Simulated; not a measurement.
# MgHClO (model structure): convergence and level of theory in optics, part 2 of 2

Settings are changed, step by step, from a base run on MgHClO (model structure). The cell was made here by substitution or stacking, whether or not such a phase is known.

DFT, PBE, plane-wave PAW, default files, scalar-relativistic, independent-particle optical response without local fields.

So far. Step 5 (Functional LDA): The static polarisability goes from 0.895 to 0.950 Å, the least direct gap goes from 2.34 to 2.26 eV and the onset goes from 4.07 to 4.06 eV, at about the same cost.

## 7. Settings drawn wide

A run with unusual but legal settings.

Contents of input.yaml:

```yaml
crystal:
  lattice:
    - [3.4173143825, 0.0, 0.0]
    - [1.7086571912, 2.959481068, 0.0]
    - [0.0, 0.0, 30.6349886327]
  atoms:
    - { symbol: Cl, position: [0.3333333333, 0.3333333333, 0.2636396766] }
    - { symbol: Mg, position: [0.0, 0.0, 0.311603802] }
    - { symbol: O, position: [0.6666666667, 0.6666666667, 0.3435177995] }
    - { symbol: H, position: [0.6666666667, 0.6666666667, 0.3751314104] }
  periodic: [true, true, false]
kpoints:
  mp_grid: { grid: [9, 9, 1] }
scf:
  occupations: { method: fixed }
  algorithm: direct_min
  initial_density: { chi_scale: 0.1 }
hamiltonian:
  xc: pbe
  pseudopotentials: { kind: paw }
output:
  optics:
    e_range: [0, 12]
    de: 0.05
    sigma: 0.1
    nscf_kmesh: { grid: [18, 18, 1] }
    bands: { spectra_wanted_up_to: 12 }
basis:
  ecutwfc: "550 eV"
```

Launch:

```
dft run input.yaml --threads 4 --pin off --max-ram 8192MiB --backend cpu --events-out ev --progress --plain --runs-dir out
```

Numbers of over 12 decimals in the logs are rounded to 6 here.

The program printed:

```text
[...]
Crystal: 4 atoms, lattice volume = 309.826 Å³
Basis set: ecut = 550 eV, 9189 PW (Γ)
Bands: 16, of which v1, the nominal top of the filled ones, is band 12 counted from 1 (11 counted from 0)
[...]
k-points: 12 of 81 (time reversal used)
[...]
SCF 1 converged in 10 iterations: F = -3590.997218 eV  dr2 = 1.43e-12
[...]
SCF converged after 10 iterations
[...]
Free energy (F): -3590.997218 eV
[...]
Fermi energy:    -5.711024 eV
[...]
(head of the table of spectra)
# eps_inf(xx yy zz) = 1.367319 1.367319 1.361938
# eps_inf_bands = all
# eps_inf_summed_bands(xx yy zz) = 1.344953 1.344953 1.342511
# eps_inf_completed(xx yy zz) = 1.367319 1.367319 1.361938
# k_sum = mesh_cells
# eps2_relative_error = 0.0007
# eps_inf_relative_error = 0.0059
# f_sum_n_eff(xx yy zz) = 9.655596 9.655596 10.621955 of n_electrons = 24.000000
# f_sum_n_eff_momentum_only(xx yy zz) = 11.550961 11.550961 12.603937
# n_bands = 46
# n_bands_set_by = photon_energy
# valid_up_to_ev = 17.012264
# evaluated_top_ev = 94.500000
# all_electron_strengths = true
# band_completion = completed
# lanczos_steps = 9
# wanted_up_to_ev = 12.000000
# change_inside_cells = 0.0006 (estimated)
```

It took 68 s on 4 threads of Arm Neoverse V2, shared host; peak memory 1.5 GiB.

Numbers from this step:

```
static polarisability along x                         : 0.8955 Å
onset (0.5 % absorbance, or the direct gap if higher) : 4.073 eV
strongest absorbance peak                             : 11.46 eV
peak absorbance                                       : 16.25 %
least direct gap on the mesh                          : 2.342 eV
spectra valid up to                                   : 17.01 eV
program's estimate of the k-sum error in Im epsilon   : 0.07 %
electrons in the f-sum                                : 9.656
```

The absorbance of the free sheet has structure finer than the step of the table below, so its rows give means over 0.5 eV, whole bins alone (the curve runs from 0 to 12 eV). Peaks (eV: height): base run 9.35: 13.4, 9.90: 12.7, 10.80: 11.6, 11.45: 16.2; settings drawn wide 9.35: 13.3, 9.90: 12.7, 10.80: 11.7, 11.45: 16.2.

The runs together. Absorbance of the free sheet against photon energy; means over each step:

| photon energy (eV) | base run (%) | settings drawn wide (%) |
| --- | --- | --- |
| 2.0 | 0.00132 | 0.00130 |
| 2.5 | 0.119 | 0.119 |
| 3.0 | 0.0925 | 0.0925 |
| 3.5 | 0.0761 | 0.0764 |
| 4.0 | 0.382 | 0.381 |
| 4.5 | 0.772 | 0.772 |
| 5.0 | 0.662 | 0.662 |
| 5.5 | 0.671 | 0.673 |
| 6.0 | 0.830 | 0.829 |
| 6.5 | 1.19 | 1.19 |
| 7.0 | 1.53 | 1.53 |
| 7.5 | 2.39 | 2.39 |
| 8.0 | 3.53 | 3.54 |
| 8.5 | 8.66 | 8.66 |
| 9.0 | 10.8 | 10.8 |
| 9.5 | 11.7 | 11.7 |
| 10.0 | 11.6 | 11.6 |
| 10.5 | 9.26 | 9.24 |
| 11.0 | 10.0 | 10.0 |
| 11.5 | 14.5 | 14.5 |

The static polarisability stays at 0.895 Å, the least direct gap stays at 2.34 eV and the onset stays at 4.07 eV, at 1.4 times the base run's time.

## 8. Functional PBEsol

The geometry of step 3 again, with the functional changed.

This step: DFT, PBEsol, plane-wave PAW, default files, scalar-relativistic, independent-particle optical response without local fields.

Changes to input.yaml since step 7:

```diff
@@ -15,6 +15,4 @@
   occupations: { method: fixed }
-  algorithm: direct_min
-  initial_density: { chi_scale: 0.1 }
 hamiltonian:
-  xc: pbe
+  xc: pbesol
   pseudopotentials: { kind: paw }
@@ -27,3 +25 @@
     bands: { spectra_wanted_up_to: 12 }
-basis:
-  ecutwfc: "550 eV"
```

Total energies of two functionals don't compare.

The program printed:

```text
[...]
Crystal: 4 atoms, lattice volume = 309.826 Å³
Basis set: ecut = 420 eV, 6079 PW (Γ)
Bands: 16, of which v1, the nominal top of the filled ones, is band 12 counted from 1 (11 counted from 0)
[...]
k-points: 12 of 81 (time reversal used)
[...]
SCF 1 converged in 10 iterations: F = -3553.726989 eV  dr2 = 4.16e-12
[...]
SCF converged after 10 iterations
Free energy (F): -3553.726989 eV
[...]
Fermi energy:    -5.691271 eV
[...]
(head of the table of spectra)
# eps_inf(xx yy zz) = 1.377223 1.377223 1.365243
# eps_inf_bands = all
# eps_inf_summed_bands(xx yy zz) = 1.355086 1.355086 1.345987
# eps_inf_completed(xx yy zz) = 1.377223 1.377223 1.365243
# k_sum = mesh_cells
# eps2_relative_error = 0.0007
# eps_inf_relative_error = 0.0058
# f_sum_n_eff(xx yy zz) = 9.702624 9.702624 10.654664 of n_electrons = 24.000000
# f_sum_n_eff_momentum_only(xx yy zz) = 11.617270 11.617270 12.652318
# n_bands = 46
# n_bands_set_by = photon_energy
# valid_up_to_ev = 16.989404
# evaluated_top_ev = 94.100000
# all_electron_strengths = true
# band_completion = completed
# lanczos_steps = 8
# wanted_up_to_ev = 12.000000
# change_inside_cells = 0.0006 (estimated)
```

Run time: 42 s. Hardware: 4 threads; peak memory 1.2 GiB; 2.6 min of CPU time.

Read-outs, printed or worked out from the files:

```
static polarisability along x                         : 0.9196 Å
onset (0.5 % absorbance, or the direct gap if higher) : 4.123 eV
strongest absorbance peak                             : 11.39 eV
peak absorbance                                       : 16.17 %
least direct gap on the mesh                          : 2.378 eV
spectra valid up to                                   : 16.99 eV
electrons in the f-sum                                : 9.703
```

The absorbance of the free sheet has structure finer than the step of the table below, so its rows give means over 0.25 eV, whole bins alone (the curve runs from 0 to 12 eV). Peaks (eV: height): base run 9.350: 13.4, 9.900: 12.7, 10.800: 11.6, 11.450: 16.2; functional PBEsol 9.250: 12.4, 9.900: 12.6, 10.700: 11.7, 11.400: 16.2.

The runs together. Table of absorbance of the free sheet by photon energy; means over each step:

| photon energy (eV) | base run (%) | functional PBEsol (%) |
| --- | --- | --- |
| 2.00 | 3.7e-5 | 0 |
| 2.25 | 0.0355 | 0.0219 |
| 2.50 | 0.143 | 0.145 |
| 2.75 | 0.115 | 0.126 |
| 3.00 | 0.0912 | 0.0992 |
| 3.25 | 0.0786 | 0.0847 |
| 3.50 | 0.0730 | 0.0788 |
| 3.75 | 0.0909 | 0.100 |
| 4.00 | 0.302 | 0.199 |
| 4.25 | 0.823 | 0.823 |
| 4.50 | 0.756 | 0.848 |
| 4.75 | 0.738 | 0.809 |
| 5.00 | 0.659 | 0.719 |
| 5.25 | 0.599 | 0.656 |
| 5.50 | 0.672 | 0.747 |
| 5.75 | 0.795 | 0.879 |
| 6.00 | 0.830 | 0.875 |
| 6.25 | 0.918 | 1.00 |
| 6.50 | 1.26 | 1.35 |
| 6.75 | 1.24 | 1.34 |
| 7.00 | 1.61 | 1.85 |
| 7.25 | 1.64 | 2.02 |
| 7.50 | 2.55 | 3.07 |
| 7.75 | 2.80 | 3.23 |
| 8.00 | 3.47 | 4.19 |
| 8.25 | 5.52 | 8.03 |
| 8.50 | 8.81 | 9.87 |
| 8.75 | 10.6 | 11.3 |
| 9.00 | 10.3 | 10.8 |
| 9.25 | 12.4 | 12.1 |
| 9.50 | 11.6 | 10.3 |
| 9.75 | 11.0 | 11.1 |
| 10.00 | 11.8 | 12.1 |
| 10.25 | 10.2 | 9.48 |
| 10.50 | 8.66 | 9.12 |
| 10.75 | 10.8 | 11.0 |
| 11.00 | 9.49 | 9.25 |
| 11.25 | 11.5 | 13.5 |
| 11.50 | 15.6 | 14.7 |
| 11.75 | 12.1 | 10.8 |

The static polarisability goes from 0.895 to 0.920 Å, the least direct gap goes from 2.34 to 2.38 eV and the onset goes from 4.07 to 4.12 eV, at about the same cost.

## 9. Runs side by side

Missteps, static runs and runs along another axis are left out of this table.

Times are for 4 threads of Arm Neoverse V2, shared host. The runs compared:

| no. | run | static polarisability along x (Å) | least direct gap on the mesh (eV) | onset (0.5 % absorbance, or the direct gap if higher) (eV) | time | memory (GiB) |
| --- | --- | --- | --- | --- | --- | --- |
| 1 | spectrum | 0.8954 | 2.342 | 4.072 | 51 s | 1.2 |
| 2 | functional LDA | 0.9498 | 2.261 | 4.061 | 48 s | 1.2 |
| 3 | settings drawn wide | 0.8955 | 2.342 | 4.073 | 68 s | 1.5 |
| 4 | functional PBEsol | 0.9196 | 2.378 | 4.123 | 42 s | 1.2 |

## 10. What came out

| Quantity | Value |
| --- | --- |
| static polarisability along x | 0.895 Å |
| onset (0.5 % absorbance, or the direct gap if higher) | 4.07 eV |
| strongest absorbance peak | 11.5 eV |
| peak absorbance | 16.2 % |

**Reading.** The static polarisability, missteps apart, moves most in “functional LDA” (+6 %) and “functional PBEsol” (+3 %). It changes by under 1 % in “settings drawn wide”. The absorbance passes 0.5 % only at 4.07 eV, 1.73 eV above the least direct gap: the lowest transitions are weak or forbidden for this polarisation, or few states take part. Across the runs of step 9 the static polarisability along x runs from 0.895 Å (spectrum) to 0.950 Å (functional LDA), while the wall time spans a factor of 1.6. Excitons and phonon-assisted transitions are missing, and so are local fields; PBE gaps are as a rule too small, which pulls the onset down and the polarisability up. In the base run ε includes the program's bounded estimate of what the bands above those summed add. In the base run the cell is 30.6 Å high, and the in-plane polarisability is (ε − 1) times that height over 4π; a run in another cell uses its own height. Besides steps told in other documents, this task had 1 step that ran out of time; those not told in a step above aren't shown.

[Logs are printed without paths, hosts, clocks, repeated set-up lines and the standing remarks that a program may print on its own settings, such as how far it seeks lower states.]

[Hosts, paths, dates, database ids (printed as entryN), source tags and the programs' standing remarks are cut or masked in the printed files.]
